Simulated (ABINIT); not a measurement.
**LiF (P6_3mc): G0W0 in ABINIT against the exchange cutoff**

Wanted: the cheapest exchange cutoff that holds the gap of LiF (P6_3mc).

Main program and level: ABINIT 10.8.3; LDA and many-body steps on it, plane waves.

### 1. Starting point

The structure is hexagonal, space group P6_3mc (No. 186). The conventional cell has a = 3.061 Å, b = 3.061 Å, c = 4.807 Å, α = 90.00°, β = 90.00°, γ = 120.00°. Nearest to Li lie 4 F at 1.85 to 1.86 Å. Nearest to F lie 4 Li at 1.85 to 1.86 Å. Farther neighbours and most contacts between anions are not listed.

As a file:

```cif
data_structure
_symmetry_space_group_name_H-M 'P6_3mc'
_symmetry_Int_Tables_number 186
_cell_length_a 3.0609
_cell_length_b 3.0609
_cell_length_c 4.8073
_cell_angle_alpha 90.000
_cell_angle_beta 90.000
_cell_angle_gamma 120.000
_cell_volume 39.01
loop_
_atom_site_label
_atom_site_type_symbol
_atom_site_symmetry_multiplicity
_atom_site_Wyckoff_symbol
_atom_site_fract_x
_atom_site_fract_y
_atom_site_fract_z
_atom_site_occupancy
Li1 Li 2 b 0.33333 0.66667 0.38115 1
F1 F 2 b 0.33333 0.66667 0.99384 1
```

The cell and positions are those that the Materials Project relaxed with its own functionals (PBE, PBE+U or r2SCAN), kept fixed. This is not the form that LiF usually takes at ambient conditions.

### 2. Screening, 3×3×2 mesh, 26 bands, screening to 106.1 eV

This step: ABINIT 10.8.3; RPA screening on LDA, plane waves, norm-conserving pseudopotentials.

The RPA dielectric matrix is built and inverted for each q.

Contents of run.abi:

```
acell 3*1.0 Angstrom
rprim 
  3.060939817494 -0.000000000024 0.000000000000
  -1.530469908727 2.650851641417 0.000000000000
  0.000000000000 0.000000000000 4.807324570000
ntypat 2
znucl 3 9
natom 4
typat 1 1 2 2
xred 
  0.333333333333 0.666666666667 0.381154260000
  0.666666666667 0.333333333333 0.881154260000
  0.333333333333 0.666666666667 0.993843740000
  0.666666666667 0.333333333333 0.493843740000
pp_dirpath "pseudos"
pseudos "Li.upf, F.upf"
ecut 36
ngkpt 3 3 2
nshiftk 1
shiftk 0 0 0
kptopt 1
chksymbreak 0
istwfk *1
occopt 1
irdwfk 1
optdriver 3
nband 26
ecuteps 3.9
inclvkb 2
awtr 1
symchi 1
indata_prefix "in"
outdata_prefix "out"
tmpdata_prefix "tmp"
```

Launch:

```bash
$ OMP_NUM_THREADS=1 mpirun -n 4 abinit run.abi > log
```

The program printed:

```text
.Version 10.8.3 of ABINIT. v10.8.2 released Aug 2026.

 Symmetries : space group P6_3 m c (#186); Bravais hP (primitive hexag.)
[... echo of the input left out ...]
== DATASET  1 ==================================================================
-   mpi_nproc: 4, omp_nthreads: 1 (-1 if OMP is not activated)

--- !DatasetInfo
iteration_state: {dtset: 1, }
dimensions: {natom: 4, nkpt: 6, mband: 26, nsppol: 1, nspinor: 1, nspden: 1, mpw: 2730, }
cutoff_energies: {ecut:  36.0, pawecutdg:  -1.0, }
electrons: {nelect:   2.00000000E+01, charge:   0.00000000E+00, occopt:   1.00000000E+00, tsmear:   1.00000000E-02, }

 SCREENING: Calculation of the susceptibility and dielectric matrices

 Based on a program developped by R.W. Godby, V. Olevano, G. Onida, and L. Reining.
 Incorporated in ABINIT by V. Olevano, G.-M. Rignanese, and M. Torrent.
.Using double precision arithmetic ; gwpc =  8

[... cell and pseudopotentials left out ...]
--------------------------------------------------------------------------------

 ==== K-mesh for the wavefunctions ====
 Number of points in the irreducible wedge :     6
[... list of points left out ...]
 Together with 12 symmetry operations and time-reversal symmetry
 yields    18 points in the full Brillouin Zone.

 ==== Q-mesh for the screening function ====
 Number of points in the irreducible wedge :     6
[... list of points left out ...]
 Together with 12 symmetry operations and time-reversal symmetry
 yields    18 points in the full Brillouin Zone.

 setmesh: FFT mesh size selected  =    18x   18x   36
          total number of points  =        11664

 vcoul_init : cutoff-mode = AUXILIARY_FUNCTION
 q-points for optical limit:   1
     1)      0.000010    0.000020    0.000030

- screening: taking advantage of time-reversal symmetry
- Maximum band index for partially occupied states nbvw = 10
- Remaining bands to be divided among processors   nbcw = 16
- Number of bands treated by each node ~4

 Number of electrons calculated from density =   20.0000; Expected =   20.0000
 average of density, n =  0.075978
 r_s =    1.4647
 omega_plasma =   26.5889 [eV]

 calculating chi0 at frequencies [eV] :
  1    0.000000E+00    0.000000E+00
  2    0.000000E+00    2.658891E+01

--------------------------------------------------------------------------------
  q-point number  1        q = ( 0.000000, 0.000000, 0.000000) [r.l.u.]
--------------------------------------------------------------------------------
[... chi0 elements left out ...]
 For q-point:  0.000010 0.000020 0.000030
  dielectric constant =   1.8223
  dielectric constant without local fields =   1.8797

  Average fulfillment of the sum rule on Im[epsilon] for q-point    1 :     22.57  [%]
[... wings left out ...]
  q-point number  2        q = ( 0.333333, 0.000000, 0.000000) [r.l.u.]
--------------------------------------------------------------------------------
[... chi0 elements left out ...]
  Average fulfillment of the sum rule on Im[epsilon] for q-point    2 :     29.88  [%]

 [... 4 further q-points ...]
```

Elapsed: 2.3 s, on 4 MPI ranks of Arm Neoverse V2, shared host; peak memory 0.1 GiB.

Numbers from this step:

| Quantity | Value |
| --- | --- |
| ε∞ with local fields, on this mesh, along the program's q direction | 1.822 |
| the same without local fields | 1.880 |
| plasma frequency | 26.59 eV |
| plane waves in the screening matrix | 99 |

Local fields lower ε∞ by 3 %. On a Γ-centred mesh this coarse the value itself is usually too large, while a short band sum pulls it down.

### 3. 3.6 Ha

This step: G0W0 on LDA, plane waves, norm-conserving pseudopotentials.

run.abi, as its differences from that of step 2:

```diff
@@ -25,8 +25,15 @@
 irdwfk 1
-optdriver 3
+optdriver 4
 nband 26
+gwcalctyp 0
+ecutsigx 3.6
+symsigma 1
+nkptgw 1
+kptgw 
+  0.0000000000 0.0000000000 0.0000000000
+bdgw 
+  8 12
 ecuteps 3.9
-inclvkb 2
-awtr 1
-symchi 1
+irdscr 1
+ppmodel 1
 indata_prefix "in"
```

The program printed:

```text
.Version 10.8.3 of ABINIT. v10.8.2 released Aug 2026.

 Symmetries : space group P6_3 m c (#186); Bravais hP (primitive hexag.)
[... echo of the input left out ...]
== DATASET  1 ==================================================================
-   mpi_nproc: 4, omp_nthreads: 1 (-1 if OMP is not activated)

--- !DatasetInfo
iteration_state: {dtset: 1, }
dimensions: {natom: 4, nkpt: 6, mband: 26, nsppol: 1, nspinor: 1, nspden: 1, mpw: 2730, }
cutoff_energies: {ecut:  36.0, pawecutdg:  -1.0, }
electrons: {nelect:   2.00000000E+01, charge:   0.00000000E+00, occopt:   1.00000000E+00, tsmear:   1.00000000E-02, }

 SIGMA: Calculation of the GW corrections

 Based on a program developped by R.W. Godby, V. Olevano, G. Onida, and L. Reining.
 Incorporated in ABINIT by V. Olevano, G.-M. Rignanese, and M. Torrent.
.Using double precision arithmetic ; gwpc =  8

[... cell and pseudopotentials left out ...]
--------------------------------------------------------------------------------

 ==== K-mesh for the wavefunctions ====
 Number of points in the irreducible wedge :     6
[... list of points left out ...]
 Together with 12 symmetry operations and time-reversal symmetry
 yields    18 points in the full Brillouin Zone.

 ==== Q-mesh for screening function ====
 Number of points in the irreducible wedge :     6
[... list of points left out ...]
 Together with 12 symmetry operations and time-reversal symmetry
 yields    18 points in the full Brillouin Zone.

 vcoul_init : cutoff-mode = AUXILIARY_FUNCTION
 q-points for optical limit:   1
     1)      0.000010    0.000020    0.000030
 setmesh: FFT mesh size selected  =    18x   18x   36
          total number of points  =        11664

 Number of electrons calculated from density =   20.0000; Expected =   20.0000
 average of density, n =  0.075978
 r_s =    1.4647
 omega_plasma =   26.5889 [eV]

 === KS Band Gaps ===
  >>>> For spin  1
   Minimum direct gap =   7.6288 [eV], located at k-point      :   0.0000  0.0000  0.0000
   Fundamental gap    =   7.6288 [eV], Top of valence bands at :   0.0000  0.0000  0.0000
                                       Bottom of conduction at :   0.0000  0.0000  0.0000
 SIGMA fundamental parameters:
 PLASMON POLE MODEL  1
 number of plane-waves for SigmaX                   97
 number of plane-waves for SigmaC and W             97
 number of plane-waves for wavefunctions          2719
 number of bands                                    26
 number of independent spin polarizations            1
 number of spinorial components                      1
 number of k-points in IBZ                           6
 number of q-points in IBZ                           6
 number of symmetry operations                      12
 number of k-points in BZ                           18
 number of q-points in BZ                           18
 number of frequencies for dSigma/dE                 9
 frequency step for dSigma/dE [eV]                0.25
 number of omega for Sigma on real axis              0
 max omega for Sigma on real axis  [eV]           0.00
 zcut for avoiding poles [eV]                     0.10

 EPSILON^-1 parameters (SCR file):
 dimension of the eps^-1 matrix on file             99
 dimension of the eps^-1 matrix used                97
 number of plane-waves for wavefunctions          2719
 number of bands                                    26
 number of q-points in IBZ                           6
 number of frequencies                               2
 number of real frequencies                          1
 number of imag frequencies                          1

 matrix elements of self-energy operator (all in [eV])

 Perturbative Calculation

--- !SelfEnergy_ee
iteration_state: {dtset: 1, }
kpoint     : [   0.000,    0.000,    0.000, ]
spin       : 1
KS_gap     :    7.629
QP_gap     :   10.187
Delta_QP_KS:    2.559
data: !SigmaeeData |
     Band     E0 <VxcDFT>   SigX SigC(E0)      Z dSigC/dE  Sig(E)    E-E0       E
        8  -2.904 -22.386 -26.098   4.750   0.825  -0.213 -21.530   0.856  -2.048
        9  -2.904 -22.386 -26.098   4.750   0.825  -0.213 -21.530   0.856  -2.048
       10  -2.751 -22.530 -26.034   4.782   0.823  -0.215 -21.478   1.052  -1.699
       11   4.878  -9.847  -3.644  -2.196   0.901  -0.110  -6.237   3.610   8.488
       12   9.090 -12.247  -4.923  -2.053   0.885  -0.130  -7.582   4.664  13.754

== END DATASET(S) ==============================================================
================================================================================

 -outvars: echo values of variables after computation  --------
           etotal      0.0000000000E+00
            nband          26
             nkpt           6
          spgroup         186
 [... the other variables as echoed above ...]

 Calculation completed.
```

The job ended after 1.8 s (4 MPI ranks; peak memory 0.09 GiB; 6.7 s of CPU time).

Numbers from this step:

* G0W0 gap on the points computed: 10.19 eV
* starting gap on the mesh: 7.629 eV
* k of the valence top: 0, 0, 0
* k of the conduction bottom: 0, 0, 0
* Z at the valence top: 0.823
* Z at the conduction bottom: 0.901
* least direct G0W0 gap on the computed points: 10.19 eV

### 4. 7.2 Ha

run.abi, as its differences from that of step 3:

```diff
@@ -28,3 +28,3 @@
 gwcalctyp 0
-ecutsigx 3.6
+ecutsigx 7.2
 symsigma 1
```

The program printed:

```text
.Version 10.8.3 of ABINIT. v10.8.2 released Aug 2026.

 Symmetries : space group P6_3 m c (#186); Bravais hP (primitive hexag.)
[... echo of the input left out ...]
== DATASET  1 ==================================================================
-   mpi_nproc: 4, omp_nthreads: 1 (-1 if OMP is not activated)

--- !DatasetInfo
iteration_state: {dtset: 1, }
dimensions: {natom: 4, nkpt: 6, mband: 26, nsppol: 1, nspinor: 1, nspden: 1, mpw: 2730, }
cutoff_energies: {ecut:  36.0, pawecutdg:  -1.0, }
electrons: {nelect:   2.00000000E+01, charge:   0.00000000E+00, occopt:   1.00000000E+00, tsmear:   1.00000000E-02, }

 SIGMA: Calculation of the GW corrections

 Based on a program developped by R.W. Godby, V. Olevano, G. Onida, and L. Reining.
 Incorporated in ABINIT by V. Olevano, G.-M. Rignanese, and M. Torrent.
.Using double precision arithmetic ; gwpc =  8

[... cell and pseudopotentials left out ...]
--------------------------------------------------------------------------------

 ==== K-mesh for the wavefunctions ====
 Number of points in the irreducible wedge :     6
[... list of points left out ...]
 Together with 12 symmetry operations and time-reversal symmetry
 yields    18 points in the full Brillouin Zone.

 ==== Q-mesh for screening function ====
 Number of points in the irreducible wedge :     6
[... list of points left out ...]
 Together with 12 symmetry operations and time-reversal symmetry
 yields    18 points in the full Brillouin Zone.

 vcoul_init : cutoff-mode = AUXILIARY_FUNCTION
 q-points for optical limit:   1
     1)      0.000010    0.000020    0.000030
 setmesh: FFT mesh size selected  =    20x   20x   36
          total number of points  =        14400

 Number of electrons calculated from density =   20.0000; Expected =   20.0000
[...]
number of q-points in IBZ                           6
 number of symmetry operations                      12
 number of k-points in BZ                           18
 number of q-points in BZ                           18
 number of frequencies for dSigma/dE                 9
 frequency step for dSigma/dE [eV]                0.25
 number of omega for Sigma on real axis              0
 max omega for Sigma on real axis  [eV]           0.00
 zcut for avoiding poles [eV]                     0.10

 EPSILON^-1 parameters (SCR file):
 dimension of the eps^-1 matrix on file             99
 dimension of the eps^-1 matrix used                99
 number of plane-waves for wavefunctions          2719
 number of bands                                    26
 number of q-points in IBZ                           6
 number of frequencies                               2
 number of real frequencies                          1
 number of imag frequencies                          1

 matrix elements of self-energy operator (all in [eV])

 Perturbative Calculation

--- !SelfEnergy_ee
iteration_state: {dtset: 1, }
kpoint     : [   0.000,    0.000,    0.000, ]
spin       : 1
KS_gap     :    7.629
QP_gap     :   11.422
Delta_QP_KS:    3.793
data: !SigmaeeData |
     Band     E0 <VxcDFT>   SigX SigC(E0)      Z dSigC/dE  Sig(E)    E-E0       E
        8  -2.904 -22.386 -28.370   4.771   0.824  -0.214 -23.386  -1.000  -3.904
        9  -2.904 -22.386 -28.370   4.771   0.824  -0.214 -23.386  -1.000  -3.904
       10  -2.751 -22.530 -28.459   4.775   0.823  -0.215 -23.479  -0.950  -3.701
       11   4.878  -9.847  -4.498  -2.193   0.901  -0.110  -7.004   2.843   7.721
       12   9.090 -12.247  -5.963  -2.054   0.885  -0.130  -8.503   3.743  12.833

== END DATASET(S) ==============================================================
================================================================================

 -outvars: echo values of variables after computation  --------
           etotal      0.0000000000E+00
            nband          26
             nkpt           6
          spgroup         186
 [... the other variables as echoed above ...]

 Calculation completed.
```

Wall time 1.8 s (4 MPI ranks); peak memory 0.09 GiB; 6.8 s of CPU time.

Numbers from this step:

```yaml
g0w0_gap_on_the_points_computed: 11.42 eV
starting_gap_on_the_mesh: 7.629 eV
k_of_the_valence_top: 0, 0, 0
k_of_the_conduction_bottom: 0, 0, 0
z_at_the_valence_top: 0.823
z_at_the_conduction_bottom: 0.901
least_direct_g0w0_gap_on_the_computed_points: 11.42 eV
```

(Continued in part 2 of 2.)

[Paths, hosts, dates, memory and timing lines, banners, echoed tables and standing remarks are left out of the program output.]

[Logs are printed without paths, hosts, clocks, repeated set-up lines and the standing remarks that a program may print on its own settings, such as how far it seeks lower states.]

[Runs of the session that timed out or met a known fault of the program may be left out.]

[Hosts, paths, dates, database ids (printed as entryN), source tags and the programs' standing remarks are cut or masked in the printed files.]

[G0W0 gaps are taken among the corrected bands and points alone; a level outside them can change the order at an edge.]

[Where the unnamed code stands beside ABINIT at settings called matched, ABINIT's density can come from a denser mesh and the files from another edition; pairs whose starting gaps differed by over 0.03 eV were left out, so agreement reads better than it is.]
